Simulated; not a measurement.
# Phonons of YAs (Fm-3m) against volume

Does YAs (Fm-3m) expand much on heating, by its phonons?

Calculated with an electronic-structure code; DFT PBEsol, scalar-relativistic, plane waves, PAW; PAW set soft_1.

The database entry behind the starting cell differs from later determinations by our own check (about 0.4 % long), so it need not match the best structure at ambient conditions.

**1. The structure**

The structure is cubic, space group Fm-3m (No. 225). The conventional cell has a = 5.748 Å, b = 5.748 Å, c = 5.748 Å, α = 90.00°, β = 90.00°, γ = 90.00°. Nearest to Y lie 6 As at 2.87 Å. Nearest to As lie 6 Y at 2.87 Å. Farther neighbours are not listed.

**2. Phonons on a q mesh**

The cell comes from relaxations at this level that are not shown. Stability and thermal properties need the whole zone. Linear response on a 4×4×4 q mesh gives force constants as far as a supercell of that size would.

The input, input.yaml:

```yaml
crystal:
  lattice:
    - [0.0, 2.8740814687, 2.8740814687]
    - [2.8740814687, 0.0, 2.8740814687]
    - [2.8740814687, 2.8740814687, 0.0]
  atoms:
    - { symbol: "Y", position: [0.5, 0.5, 0.5] }
    - { symbol: As, position: [0.0, 0.0, 0.0] }
kpoints:
  mp_grid: { grid: [12, 12, 12] }
hamiltonian:
  xc: pbesol
  pseudopotentials: { kind: paw, paw: { folder: soft_1 }, xc_functional: pbe }
scf:
  occupations: { method: methfessel_paxton, width: 0.2 }
output:
  eigenvalues: true
phonons:
  method: dfpt
  qmesh: [4, 4, 4]
  temperatures: { t_max: 1000, t_step: 50 }
  qpath:
    path:
      - [[0.0, 0.0, 0.0], [0.5, 0.0, 0.5], [0.625, 0.25, 0.625]]
      - [[0.375, 0.375, 0.75], [0.0, 0.0, 0.0], [0.5, 0.5, 0.5], [0.5, 0.25, 0.75], [0.5, 0.0, 0.5]]
    npoints: 10
```

Launch:

```sh
$ dft run input.yaml --threads 4 --pin off --max-ram 10240MiB --backend cpu --events-out ev --progress --plain --runs-dir out
```

Numbers of over 12 decimals in the logs are rounded to 6 here.

What it wrote:

```text
Engine: dft, aarch64-unknown-linux-gnu
Pseudopotentials: kind: paw
Pseudopotential: Y, paw, valence charge 11, recommended cutoff 420 eV (normal), soft_1/Y.paw
Pseudopotential: As, paw, valence charge 15, recommended cutoff 420 eV (normal), soft_1/As.paw
Functional definition: PBEsol
  exchange = pbesol_x
  correlation = pbesol_c
Crystal: 2 atoms, lattice volume = 47.482 Å³
Basis set: ecut = 420 eV, 941 PW (Γ), exchange–correlation on 60×60×60 points (8 copies of the dense FFT grid, shifted against one another)
Bands: 17, of which v1, the nominal top of the filled ones, is band 13 counted from 1 (12 counted from 0)
Symmetry: 48 space group operations
k-points: 72 of 1728
Non-local potential: Y, projectors of the file, l = 0: 3, l = 1: 2, l = 2: 2, l = 3: 1
Non-local potential: As, projectors of the file, l = 0: 2, l = 1: 2, l = 2: 3, l = 3: 1
PAW form: soft (Blöchl's): semilocal exchange-correlation on the pseudo side does not see the compensation charge
PAW frozen core: Y, regenerated for the run's functional, and the local potential with it (the file was generated under x = pbe(κ = 0.804, μ = 0.219515), c = pbe(β = 0.066725))
PAW frozen core: As, regenerated for the run's functional, and the local potential with it (the file was generated under x = pbe(κ = 0.804, μ = 0.219515), c = pbe(β = 0.066725))
PAW one-centre angular grid: Y, 590 points (default); XC on 64 Gauss nodes
PAW one-centre angular grid: As, 590 points (default); XC on 64 Gauss nodes
Initial density: superposition of atomic densities (chi_scale 0.1, normalization cell, long waves kept (reshape's long-wave potential 0.00 eV rms))
Initial wavefunctions: pseudopotential atomic-orbital guess
Functional: x = pbesol(κ = 0.804, μ = 0.123457), c = pbesol(β = 0.046)
SCF iter   1: F=—  HF=-8611.483991 eV  |F-HF|=—  |Δ(HF+E_count)|=         —  Δρ=3.54e-2  dr2=5.34e-1  ethr=3.10e-3  ⟨swp⟩=5.3  Hψ=5458  notcnv=0
preconditioner: auto → Kerker (q_TF=auto, 2.468 Å⁻¹)  [metal: Δε(μ)=0.101 eV  Ē_g=7.264 eV  σ=0.200 eV  W_gap=0.38  n_scr=14 (ndim 8)  ℏωp=15.2 eV  f_vac=0.000  D(μ)=0.25/eV (n_scr^D=0)]
SCF iter   2: F=—  HF=-8611.352931 eV  |F-HF|=—  |Δ(HF+E_count)|=   1.31e-1  S|Δr|=    0.00e0  Δρ=2.02e-2  dr2=1.51e-1  ethr=2.05e-3  ⟨swp⟩=2.0  Hψ=2055  notcnv=0
preconditioner: auto → none  [insulator: Δε(μ)=0.198 eV  Ē_g=7.429 eV  σ=0.200 eV  W_gap=0.55  n_scr=14 (ndim 8)  ℏωp=15.2 eV  f_vac=0.000  D(μ)=0.23/eV (n_scr^D=0)  ε∞_Penn≈5.2]
SCF iter   3: F=—  HF=-8611.319561 eV  |F-HF|=—  |Δ(HF+E_count)|=   3.34e-2  S|Δr|=    0.00e0  Δρ=4.46e-3  dr2=1.52e-2  ethr=5.81e-4  ⟨swp⟩=2.0  Hψ=2356  notcnv=0
SCF iter   4: F=—  HF=-8611.309407 eV  |F-HF|=—  |Δ(HF+E_count)|=   1.02e-2  S|Δr|=    0.00e0  Δρ=6.16e-4  dr2=1.62e-4  ethr=5.84e-5  ⟨swp⟩=2.0  Hψ=2220  notcnv=0
SCF iter   5: F=—  HF=-8611.309634 eV  |F-HF|=—  |Δ(HF+E_count)|=   2.26e-4  S|Δr|=    0.00e0  Δρ=2.36e-4  dr2=4.55e-5  ethr=6.23e-7  ⟨swp⟩=2.0  Hψ=2166  notcnv=0
SCF iter   6: F=—  HF=-8611.309618 eV  |F-HF|=—  |Δ(HF+E_count)|=   1.60e-5  S|Δr|=    0.00e0  Δρ=5.05e-5  dr2=4.75e-7  ethr=1.75e-7  ⟨swp⟩=2.8  Hψ=2177  notcnv=0
SCF iter   7: F=—  HF=-8611.309618 eV  |F-HF|=—  |Δ(HF+E_count)|=   4.33e-7  S|Δr|=    0.00e0  Δρ=1.06e-5  dr2=2.52e-8  ethr=1.83e-9  ⟨swp⟩=2.0  Hψ=2060  notcnv=0
SCF iter   8: F=—  HF=-8611.309618 eV  |F-HF|=—  |Δ(HF+E_count)|=   1.58e-9  S|Δr|=    0.00e0  Δρ=2.17e-6  dr2=1.37e-9  ethr=9.69e-11  ⟨swp⟩=3.0  Hψ=2043  notcnv=0
SCF iter   9: F=—  HF=-8611.309618 eV  |F-HF|=—  |Δ(HF+E_count)|=  3.87e-10  S|Δr|=    0.00e0  Δρ=2.47e-7  dr2=1.66e-11  ethr=5.27e-12  ⟨swp⟩=2.0  Hψ=2087  notcnv=0
SCF iter  10: F=-8611.309618 eV  HF=-8611.309618 eV  |F-HF|=0.00e0  |Δ(HF+E_count)|=    0.00e0  S|Δr|=    0.00e0  Δρ=1.78e-8  dr2=7.60e-14  ethr=1.00e-12  ⟨swp⟩=5.2  Hψ=4840  notcnv=0
the search or the solves at the SCF's close seem to have found levels that the self-consistency loop had missed (the run counts 1). By its estimate they hold under 1e-12 electrons; where the run keeps them, the occupations were computed again with them
SCF 1 converged in 10 iterations: F = -8611.309618 eV  dr2 = 7.60e-14
  greatest PAW one-centre occupation: 0.999 electrons in one spin orbital (limit 2), on the As atom at site 1 (counted from 0), in its partial waves of l = 2
Initial density: read from a saved state, or passed on in memory by an earlier SCF of this step, an earlier step, the calling program or the single point that the run made first
iter 1 solved again at ethr=4.65e-8 eV; its pass at ethr=3.10e-3 eV (dr2=1.21e-5 eV) is discarded
SCF iter   1: F=—  HF=-8611.309618 eV  |F-HF|=—  |Δ(HF+E_count)|=         —  Δρ=6.73e-7  dr2=3.50e-10  ethr=4.65e-8  ⟨swp⟩=3.0  Hψ=9016  notcnv=0
eigensolver tolerance schedule: the retry pair's looser diagonalisation over-reported the residual by 34530.76 of it (diagonalisation noise at 1.07 of the residual, at the tolerance the schedule requests for it); recorded, not acted on — ethr = c·dr2/N_el stays at c = 1.0e-1
preconditioner: auto → none  [insulator: Δε(μ)=0.208 eV  Ē_g=7.525 eV  σ=0.200 eV  W_gap=0.61  n_scr=14 (ndim 8)  ℏωp=15.2 eV  f_vac=0.000  D(μ)=0.24/eV (n_scr^D=0)  ε∞_Penn≈5.1]
SCF iter   2: F=—  HF=-8611.309618 eV  |F-HF|=—  |Δ(HF+E_count)|=   3.75e-8  S|Δr|=    0.00e0  Δρ=6.82e-7  dr2=4.55e-10  ethr=1.35e-12  ⟨swp⟩=3.0  Hψ=2821  notcnv=0
SCF iter   3: F=—  HF=-8611.309618 eV  |F-HF|=—  |Δ(HF+E_count)|=  1.15e-10  S|Δr|=    0.00e0  Δρ=3.07e-7  dr2=7.75e-11  ethr=1.35e-12  ⟨swp⟩=2.0  Hψ=1479  notcnv=0
SCF iter   4: F=—  HF=-8611.309618 eV  |F-HF|=—  |Δ(HF+E_count)|=  1.46e-11  S|Δr|=    0.00e0  Δρ=2.07e-7  dr2=3.46e-11  ethr=1.00e-12  ⟨swp⟩=1.0  Hψ=1224  notcnv=0
SCF iter   5: F=—  HF=-8611.309618 eV  |F-HF|=—  |Δ(HF+E_count)|=  5.46e-12  S|Δr|=    0.00e0  Δρ=1.47e-7  dr2=1.71e-11  ethr=1.00e-12  ⟨swp⟩=1.0  Hψ=1224  notcnv=0
SCF iter   6: F=-8611.309618 eV  HF=-8611.309618 eV  |F-HF|=3.64e-12  |Δ(HF+E_count)|=  3.64e-12  S|Δr|=    0.00e0  Δρ=7.58e-8  dr2=4.40e-12  ethr=1.00e-12  ⟨swp⟩=2.2  Hψ=2397  notcnv=0
SCF 2 converged in 6 iterations: F = -8611.309618 eV  dr2 = 4.40e-12
phonons: the bands overlap, so this run is a metal and interpolates without the dipole-dipole term. If the crystal is really an insulator or semiconductor, its LO-TO splitting is missing
NSCF: frozen V_eff on 72 k-points
NSCF: frozen V_eff on 163 k-points
DFPT response loops at q = (0, 0, 0) (fractional): preconditioner auto → Kerker (q_TF=auto, 2.468 Å⁻¹) (partly filled bands, converged f_vac=0.000); β = 1.00, the filter's whole step (`scf.mixing.beta` (0.50) is not read by the response loops under this deck's `scf.mixing.preconditioner`; to damp them name `kerker` or `kerker_dos`, under which they read `scf.mixing.beta`, and type it under 1.00, their step now; both keys bind the ground state too); Broyden in place of MSR1
NSCF: frozen V_eff on 1872 k-points
DFPT response loops at q = (0, 0, 0.25) (fractional): mixed as the last ones told, above
NSCF: frozen V_eff on 952 k-points
DFPT response loops at q = (0, 0, -0.5) (fractional): mixed as the last ones told, above
NSCF: frozen V_eff on 1020 k-points
DFPT response loops at q = (0, 0.25, 0.25) (fractional): mixed as the last ones told, above
NSCF: frozen V_eff on 3456 k-points
DFPT response loops at q = (0, 0.25, -0.5) (fractional): mixed as the last ones told, above
NSCF: frozen V_eff on 1872 k-points
DFPT response loops at q = (0, 0.25, -0.25) (fractional): mixed as the last ones told, above
NSCF: frozen V_eff on 560 k-points
DFPT response loops at q = (0, -0.5, -0.5) (fractional): mixed as the last ones told, above
NSCF: frozen V_eff on 1020 k-points
DFPT response loops at q = (0.25, -0.5, -0.25) (fractional): mixed as the last ones told, above
SCF converged after 10 iterations
Stability not checked: this state was not tested for a lower state beside it, because cold or Methfessel-Paxton smearing, or corrected tetrahedra, fill the levels in a way that the test cannot read (fill_not_monotonic; see scf.lower_state_search)
Free energy (F): -8611.309618 eV
Harris-Foulkes:  -8611.309618 eV  (|F-HF|=0.00e0)
Internal energy: -8611.309545 eV  (E = F + TS)
E sigma→0 (E₀):  -8611.309600 eV
Entropy (-TS):   -0.000073 eV (-0.037 meV/atom)
Fermi energy:    10.641111 eV
--- Per-component energies (eV) ---
  E_band       = -318.466442
  E_kinetic    = 416.079497
  E_local      = -2548.808655  (includes V_loc(G=0)·N_el)
  E_nonlocal   = -364.658332
  E_hartree    = 1306.239033
  E_xc         = -249.220375
  E_vxc        = -281.289857  (∫ρ·V_xc dr)
  E_paw        = -4734.639151  (= ΣΔE_a)
  E_vpaw       = -152.267182  (= ΣTr[D̂ρ^β])
  E_aug_tail   = 0.000013  (compensation charges beyond the density's cutoff)
  E_ewald      = -2437.416778
  E_core_change = 1.115204  (= ΣΔE_core)
  E_smearing   = -0.000073  (= −TS)
  E_closure    = -0.000000  (closes the sum)
  Σ components = -8611.309618   (vs F -8611.309618, Δ=0.00e0)
--- Band table (eV; the first three rows and the last of 72) ---
  k-point 0: bands = [... 9 lower, -0.4308, 11.1773, 11.1773, 11.1773, 12.0106, 12.0106, 12.0106, 12.8352]
  k-point 1: bands = [... 9 lower, -0.3488, 10.4081, 10.7082, 10.7082, 12.1792, 12.1792, 12.3027, 13.3741]
  k-point 2: bands = [... 9 lower, -0.1152, 9.2184, 10.0036, 10.0036, 12.5030, 12.5030, 12.5154, 14.4548]
  k-point 71: bands = [... 9 lower, 0.8212, 8.2119, 8.2119, 8.2820, 13.4470, 13.4470, 14.5586, 15.2515]
--- Phonons (Γ-DFPT): 2 representative perturbations + reference (Σ response iterations 6) ---
  ASR residual: 3.559e-5 → 0.000e0 eV/Å²; symmetrization residual: 1.237e-5 eV/Å²
  ASR residual per site (eV/Å²): 1.96e-5 3.56e-5
  Γ frequencies (cm⁻¹): 0.00 0.00 0.00 188.54 188.54 188.54
--- Phonons (arbitrary-q DFPT): 8 irreducible q on the 4×4×4 mesh ---
  q = [0.0000, 0.0000, 0.0000] (star 1, of the zone-centre solve; hermiticity 4.66e-6, symmetrization 4.10e-12): -0.00 -0.00 0.00 188.54 188.54 188.54
  q = [0.0000, 0.0000, 0.2500] (star 8, 2 solved perturbations on 936 of 1728 k-point pairs; hermiticity 1.30e-6, symmetrization 1.45e-12): 83.43 83.43 116.90 182.96 182.96 224.21
  q = [0.0000, 0.0000, -0.5000] (star 4, 2 solved perturbations on 476 of 1728 k-point pairs; hermiticity 2.12e-13, symmetrization 6.36e-13): 134.68 134.68 161.34 161.34 192.42 206.39
  q = [0.0000, 0.2500, 0.2500] (star 6, 4 solved perturbations in 1608 linear systems a pass and spin channel, the states on 510 of 1728 k-point pairs; hermiticity 4.17e-6, symmetrization 5.20e-13): 65.46 65.46 144.89 191.02 191.02 191.49
  q = [0.0000, 0.2500, -0.5000] (star 24, 4 solved perturbations in 5328 linear systems a pass and spin channel, the states on 1728 of 1728 k-point pairs; hermiticity 3.02e-6, symmetrization 3.45e-13): 113.36 124.54 143.98 177.48 190.35 204.75
  q = [0.0000, 0.2500, -0.2500] (star 12, 4 solved perturbations in 2892 linear systems a pass and spin channel, the states on 936 of 1728 k-point pairs; hermiticity 1.02e-6, symmetrization 2.56e-13): 90.33 131.38 167.08 173.68 195.67 197.89
  q = [0.0000, -0.5000, -0.5000] (star 3, 4 solved perturbations in 886 linear systems a pass and spin channel, the states on 280 of 1728 k-point pairs; hermiticity 2.97e-6, symmetrization 8.02e-13): 94.06 94.06 120.21 180.34 180.34 202.02
  q = [0.2500, -0.5000, -0.2500] (star 6, 4 solved perturbations in 1544 linear systems a pass and spin channel, the states on 510 of 1728 k-point pairs; hermiticity 1.43e-6, symmetrization 4.68e-13): 109.21 109.21 164.63 176.35 198.65 198.65
  sum rule: each row above includes the acoustic sum rule's correction from the zone centre's row sums; it moved no ω² by more than (0.36 cm⁻¹)²
  mesh force constants: q→R imaginary residual 3.67e-18; ASR residual 3.559e-5 → 0.000e0 eV/Å²; symmetrization residual 6.217e-15 eV/Å²
  interpolated dispersion: 62 rows × 6 modes
  density of states and harmonic sums: on the 20×20×20 q-mesh, interpolated from the force constants of a 4×4×4 supercell (no non-analytic term)
  largest difference from the sums on the solved wave vectors: F 1.23e-2 eV, S 1.63e-5 and C_V 4.01e-6 eV/K
  zero-point energy: 0.057569 eV/cell   skipped modes (ω ≤ 0): 3   left out of the sums: 6.25e-5 of the cell's modes: C_V's classical limit lies that fraction below 3 k_B per atom; for a crystal, a wire or a layer, F and S can be off by more, and a phonons.interpolated_qmesh denser along its periods is the remedy for the sampling
```

Elapsed: 4.3 min, on 4 threads of Arm Neoverse V2, shared host; peak memory 3.1 GiB; 17 min of CPU time.

Numbers from this step:

| Item | Value |
| --- | --- |
| volume per atom | 23.74 Å³ |
| gap on the k-mesh | 0 eV |
| sum-rule residual before enforcement | 3.56e-5 eV/Å² |
| lowest frequency on the path | 0 cm⁻¹ |
| point group | m-3m |
| highest frequency on the path or at a solved wavevector | 227.5 cm⁻¹ |
| mean frequency | 154.8 cm⁻¹ |
| Debye temperature (second moment) | 298 K |
| logarithmic mean frequency | 147.6 cm⁻¹ |
| highest optical mode at the zone centre (no LO-TO term) | 188.5 cm⁻¹ |
| lowest optical zone-centre mode | 188.5 cm⁻¹ |
| lowest mode on the q mesh (acoustic modes at Γ apart) | 65.46 cm⁻¹ |
| zero-point energy per atom | 28.78 meV |
| heat capacity at 300 K | 23.75 J/(mol atoms K) |
| vibrational entropy at 300 K | 34.16 J/(mol atoms K) |

Frequencies (cm⁻¹) solved at each irreducible wavevector; negative means imaginary. Frequencies by wavevector, by row:

```
q in reciprocal lattice units  star  mode 1  mode 2  mode 3  mode 4  mode 5  mode 6
                        0 0 0     1       0       0       0   188.5   188.5   188.5
                     0 0 0.25     8    83.4    83.4   116.9     183     183   224.2
                     0 0 -0.5     4   134.7   134.7   161.3   161.3   192.4   206.4
                  0 0.25 0.25     6    65.5    65.5   144.9     191     191   191.5
                  0 0.25 -0.5    24   113.4   124.5     144   177.5   190.3   204.8
                 0 0.25 -0.25    12    90.3   131.4   167.1   173.7   195.7   197.9
                  0 -0.5 -0.5     3    94.1    94.1   120.2   180.3   180.3     202
              0.25 -0.5 -0.25     6   109.2   109.2   164.6   176.3   198.7   198.7
```

Symmetry leaves 8 wavevectors to solve. The lowest mode among them, the acoustic zeros apart, lies at q = (0, 0.25, 0.25) and is real, 65.5 cm⁻¹.

**3. Relaxing at another volume, volume ratio 0.97**

The volume is scaled by 0.97 and held; symmetry leaves nothing to relax, so this is a single point. The modes can then be followed against volume.

input.yaml, the sections that differ from step 2:

```yaml
crystal:
  lattice:
    - [0.0, 2.8450483578, 2.8450483578]
    - [2.8450483578, 0.0, 2.8450483578]
    - [2.8450483578, 2.8450483578, 0.0]
  atoms:
    - { symbol: "Y", position: [0.5, 0.5, 0.5] }
    - { symbol: As, position: [0.0, 0.0, 0.0] }
output:
  forces: true
  stress: true
  eigenvalues: true
# kpoints, hamiltonian, scf: as in step 2
# phonons: removed
```

What it wrote:

```text
[...]
Crystal: 2 atoms, lattice volume = 46.057 Å³
Basis set: ecut = 420 eV, 893 PW (Γ), exchange–correlation on 54×54×54 points (8 copies of the dense FFT grid, shifted against one another)
Bands: 17, of which v1, the nominal top of the filled ones, is band 13 counted from 1 (12 counted from 0)
Symmetry: 48 space group operations
[...]
k-points: 72 of 1728
[...]
--- Band table (eV; the first three rows and the last of 72) ---
  k-point 0: bands = [... 9 lower, -0.1344, 11.6253, 11.6253, 11.6253, 12.4140, 12.4140, 12.4140, 13.2837]
  k-point 1: bands = [... 9 lower, -0.0472, 10.8318, 11.1292, 11.1292, 12.5911, 12.5911, 12.7322, 13.8500]
  k-point 2: bands = [... 9 lower, 0.2012, 9.6167, 10.3966, 10.3966, 12.9267, 12.9267, 12.9606, 14.9737]
  k-point 71: bands = [... 9 lower, 1.1759, 8.5861, 8.5861, 8.6420, 13.9143, 13.9143, 15.1093, 15.8058]
[key lines of the parts left out:]
SCF converged after 8 iterations
Free energy (F): -8611.298036 eV
Fermi energy:    11.034334 eV
P = ⅓ Tr σ = 2.6726 GPa (26.726 kbar)
```

Wall time 0.86 s (4 threads); peak memory 0.37 GiB; 2.8 s of CPU time.

This step gave:

| Quantity | Value |
| --- | --- |
| pressure | 2.673 GPa |
| volume per atom | 23.03 Å³ |

The run ends at a pressure of 2.67 GPa.

[end of part 1 of 2]

[Logs are printed without paths, hosts, clocks, repeated set-up lines and the standing remarks that a program may print on its own settings, such as how far it seeks lower states.]

[Hosts, paths, dates, database ids (printed as entryN), source tags and the programs' standing remarks are cut or masked in the printed files.]
